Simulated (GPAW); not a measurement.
# ZnS (Wurtzite-2H): converging an optical spectrum

Aim: the k-mesh of the sum at mesh points that the static response and the spectrum of ZnS (Wurtzite-2H) need.

Calculated with GPAW 26.7.0; DFT, PBE, plane-wave PAW (GPAW data sets), scalar-relativistic, RPA, optical limit.

This is a report of a sequence of runs, with most program output left out.

The database entry behind the starting cell differs from later determinations by our own check (about 0.4 % short), so it need not match the best structure at ambient conditions.

## 1. The starting structure

Symmetry: P6_3mc, No. 186, hexagonal system. The conventional cell has a = 3.811 Å, b = 3.811 Å, c = 6.234 Å, α = 90.00°, β = 90.00°, γ = 120.00°. Nearest to Zn lie 4 S at 2.31 to 2.40 Å. Nearest to S lie 4 Zn at 2.31 to 2.40 Å. Farther neighbours and most contacts between anions are not listed.

## 2. Ground state

First the ground state: is it a metal or has it a gap?

The input, gs.py:

```python
from ase import Atoms
from ase.dft.bandgap import bandgap
from gpaw import GPAW, PW, FermiDirac

atoms = Atoms(['Zn', 'Zn', 'S', 'S'],
              cell=[[3.810999999987, 0.000000000000, 0.000000000000],
                    [-1.905499999994, 3.300422813811, 0.000000000000],
                    [0.000000000000, 0.000000000000, 6.234000000000]],
              scaled_positions=[[0.666666666667, 0.333333333333, 0.500000000000],
                                [0.333333333333, 0.666666666667, 0.000000000000],
                                [0.666666666667, 0.333333333333, 0.885000000000],
                                [0.333333333333, 0.666666666667, 0.385000000000]],
              pbc=[True, True, True])
atoms.calc = GPAW(mode=PW(550), xc='PBE', kpts={'size': (9, 9, 4), 'gamma': True},
                  occupations=FermiDirac(0.05), maxiter=150, txt='gs.txt')
print('energy (eV)', atoms.get_potential_energy())
print('Fermi level (eV)', atoms.calc.get_fermi_level())
print('valence electrons', atoms.calc.get_number_of_electrons())
print('gap (eV)', bandgap(atoms.calc, output=None)[0])
print('direct gap (eV)', bandgap(atoms.calc, direct=True, output=None)[0])
atoms.calc.write('gs.gpw')
```

Run with:

```sh
$ OMP_NUM_THREADS=1 python gs.py
```

The job ended after 53 s (1 thread of Arm Neoverse V1, shared host; peak memory 0.21 GiB).

There is a gap, 2.24 eV on this mesh (points off the mesh can give less), so no carriers' term is needed.

## 3. Bands for the response

At the fixed density, many empty bands are solved on the mesh of the response, since the spectrum sums over them.

The input, nscf.py:

```python
from ase.dft.bandgap import bandgap
from gpaw import GPAW, FermiDirac

calc = GPAW('gs.gpw').fixed_density(kpts={'size': (12, 12, 6), 'gamma': True}, nbands=67, convergence={'bands': 61},
                                    occupations=FermiDirac(0.001), txt='nscf.txt')
print('gap (eV)', bandgap(calc, output=None)[0])
print('direct gap (eV)', bandgap(calc, direct=True, output=None)[0])
print('top band over the Fermi level (eV)', min(calc.get_eigenvalues(kpt=k)[60] for k in range(len(calc.get_ibz_k_points()))) - calc.get_fermi_level())
calc.write('full.gpw', mode='all')
```

Run with:

```sh
$ OMP_NUM_THREADS=1 python nscf.py
```

The job ended after 8.9 min (1 thread; peak memory 0.46 GiB).

## 4. Dielectric function, RPA

Local fields let the induced charge screen the field inside the cell, which as a rule lowers ε, most along directions where the density is uneven.

The input, df.py:

```python
from gpaw.response.df import DielectricFunction

df = DielectricFunction('full.gpw', frequencies={'type': 'nonlinear', 'domega0': 0.03, 'omega2': 8},
                        ecut=70,
                        eta=0.12,
                        nbands=61,
                        txt='df.txt')
for direction in ['x', 'z']:
    df.get_dielectric_function(xc='RPA', direction=direction, filename=f'df_{direction}.csv')
```

Run with:

```sh
$ OMP_NUM_THREADS=1 python df.py
```

The job ended after 67 s (1 thread; peak memory 0.47 GiB).

The Im ε has structure finer than the step of the table below, so its rows give means over 0.5 eV, whole bins alone (the curve runs from 0 to 14.0 eV). Peaks (eV: height): E ∥ x 5.27: 9.75, 5.82: 9.52; E ∥ z 5.27: 11.4, 6.93: 7.53.

Values under the direct gap are tails of Lorentzian lines. The Im ε by photon energy; means over each step:

| photon energy (eV) | E ∥ x | E ∥ z |
| --- | --- | --- |
| 0.5 | 0.0181 | 0.0194 |
| 1.0 | 0.0400 | 0.0431 |
| 1.5 | 0.0749 | 0.0825 |
| 2.0 | 0.230 | 0.274 |
| 2.5 | 0.586 | 0.864 |
| 3.0 | 1.18 | 0.991 |
| 3.5 | 1.54 | 1.81 |
| 4.0 | 2.75 | 2.38 |
| 4.5 | 4.80 | 5.02 |
| 5.0 | 6.72 | 8.74 |
| 5.5 | 8.35 | 9.41 |
| 6.0 | 7.95 | 7.03 |
| 6.5 | 7.10 | 5.74 |
| 7.0 | 6.92 | 7.05 |
| 7.5 | 5.97 | 5.75 |
| 8.0 | 4.96 | 4.54 |
| 8.5 | 4.68 | 4.49 |
| 9.0 | 3.77 | 3.65 |
| 9.5 | 3.00 | 2.87 |
| 10.0 | 3.10 | 2.81 |
| 10.5 | 2.80 | 2.79 |
| 11.0 | 2.33 | 2.20 |
| 11.5 | 2.02 | 1.87 |
| 12.0 | 1.63 | 1.54 |
| 12.5 | 1.40 | 1.44 |
| 13.0 | 1.25 | 1.11 |
| 13.5 | 1.08 | 1.04 |

## 5. K-mesh of the sum at mesh points

A plain sum over mesh points converges slowly, because sharp features of the joint density of states are sampled at few places.

Edit df.py of step 4 so:

```diff
@@ -7,3 +7,3 @@
                         txt='df.txt')
-for direction in ['x', 'z']:
+for direction in ['x']:
     df.get_dielectric_function(xc='RPA', direction=direction, filename=f'df_{direction}.csv')
```

Each run of this series follows a band step on its own mesh, and only the first axis is run.

| k-mesh of the sum at mesh points | electronic dielectric constant ε∞ along x | against the last (%) | curve against the last (%) | time | memory (GiB) |
| --- | --- | --- | --- | --- | --- |
| 6×6×2 | 5.875 | +6.98 | 32.7 | 92 s | 0.45 |
| 6×6×3 | 5.776 | +5.17 | 21.6 | 1.7 min | 0.45 |
| 9×9×4 | 5.521 | +0.53 | 12.6 | 4.2 min | 0.45 |
| 9×9×5 | 5.517 | +0.46 | 12.8 | 4.8 min | 0.46 |
| 12×12×6 | 5.491 | +0.00 | 0.0 | 10 min | 0.47 |

The curve's departure is the area between Im ε of a run and of the last, over the area under the last, as far as both reach. Times are for 1 thread of Arm Neoverse V1, shared host, the bands' step included.

The Im ε has structure finer than the step of the table below, so its rows give means over 0.5 eV, whole bins alone (the curve runs from 0 to 14.0 eV). Peaks (eV: height): 6×6×2 2.24: 4.17, 3.94: 5.38, 5.27: 19.0, 5.77: 11.4, 7.15: 7.62, 8.27: 6.82; 9×9×4 3.89: 4.14, 4.65: 7.59, 5.37: 9.31, 6.82: 9.00; 12×12×6 5.27: 9.75, 5.82: 9.52.

The runs together. Table of Im ε by photon energy; means over each step:

| photon energy (eV) | 6×6×2 | 9×9×4 | 12×12×6 |
| --- | --- | --- | --- |
| 0.5 | 0.0280 | 0.0191 | 0.0181 |
| 1.0 | 0.0682 | 0.0429 | 0.0400 |
| 1.5 | 0.170 | 0.0859 | 0.0749 |
| 2.0 | 1.39 | 0.396 | 0.230 |
| 2.5 | 1.58 | 0.536 | 0.586 |
| 3.0 | 0.484 | 1.19 | 1.18 |
| 3.5 | 2.63 | 1.33 | 1.54 |
| 4.0 | 3.80 | 3.34 | 2.75 |
| 4.5 | 1.51 | 4.77 | 4.80 |
| 5.0 | 8.27 | 6.37 | 6.72 |
| 5.5 | 12.3 | 8.60 | 8.35 |
| 6.0 | 6.44 | 7.82 | 7.95 |
| 6.5 | 5.50 | 6.24 | 7.10 |
| 7.0 | 6.93 | 8.02 | 6.92 |
| 7.5 | 4.74 | 6.23 | 5.97 |
| 8.0 | 4.68 | 4.60 | 4.96 |
| 8.5 | 5.75 | 4.01 | 4.68 |
| 9.0 | 4.66 | 4.18 | 3.77 |
| 9.5 | 2.50 | 3.23 | 3.00 |
| 10.0 | 2.84 | 2.73 | 3.10 |
| 10.5 | 3.71 | 2.96 | 2.80 |
| 11.0 | 2.32 | 2.60 | 2.33 |
| 11.5 | 1.53 | 1.76 | 2.02 |
| 12.0 | 1.24 | 1.62 | 1.63 |
| 12.5 | 1.16 | 1.33 | 1.40 |
| 13.0 | 1.42 | 1.27 | 1.25 |
| 13.5 | 1.41 | 1.18 | 1.08 |

From 9×9×4 on, the result stays within 1 % of the last run, at 42 % of its time. The curve still moves by 13 % between the last two runs.

## 6. Summary of results

| Item | Value |
| --- | --- |
| k-mesh of the sum at mesh points | 9×9×4 (5.521, 4.2 min) |

What this shows: Settings that hold the static response within 1 %: k-mesh of the sum at mesh points: 9×9×4. The cheapest run is off by 7.0 %. The other settings weren't varied here. Convergence concerns the numerics only. Excitons and phonon-assisted transitions are missing; PBE gaps are as a rule too small, which pulls the onset down and ε∞ up. The sum runs over mesh points, so small or evenly spaced maxima can still be ripples of the mesh. In this version of GPAW the matrix elements of the optical limit are incomplete, which can lower ε − 1 by up to a tenth where first-row anions or d states rule, and shift it by more in d metals.

[Machine, clock and banner lines and Python warnings are left out of the logs.]

[Logs are printed without paths, hosts, clocks, repeated set-up lines and the standing remarks that a program may print on its own settings, such as how far it seeks lower states.]

[Hosts, paths, dates, database ids (printed as entryN), source tags and the programs' standing remarks are cut or masked in the printed files.]
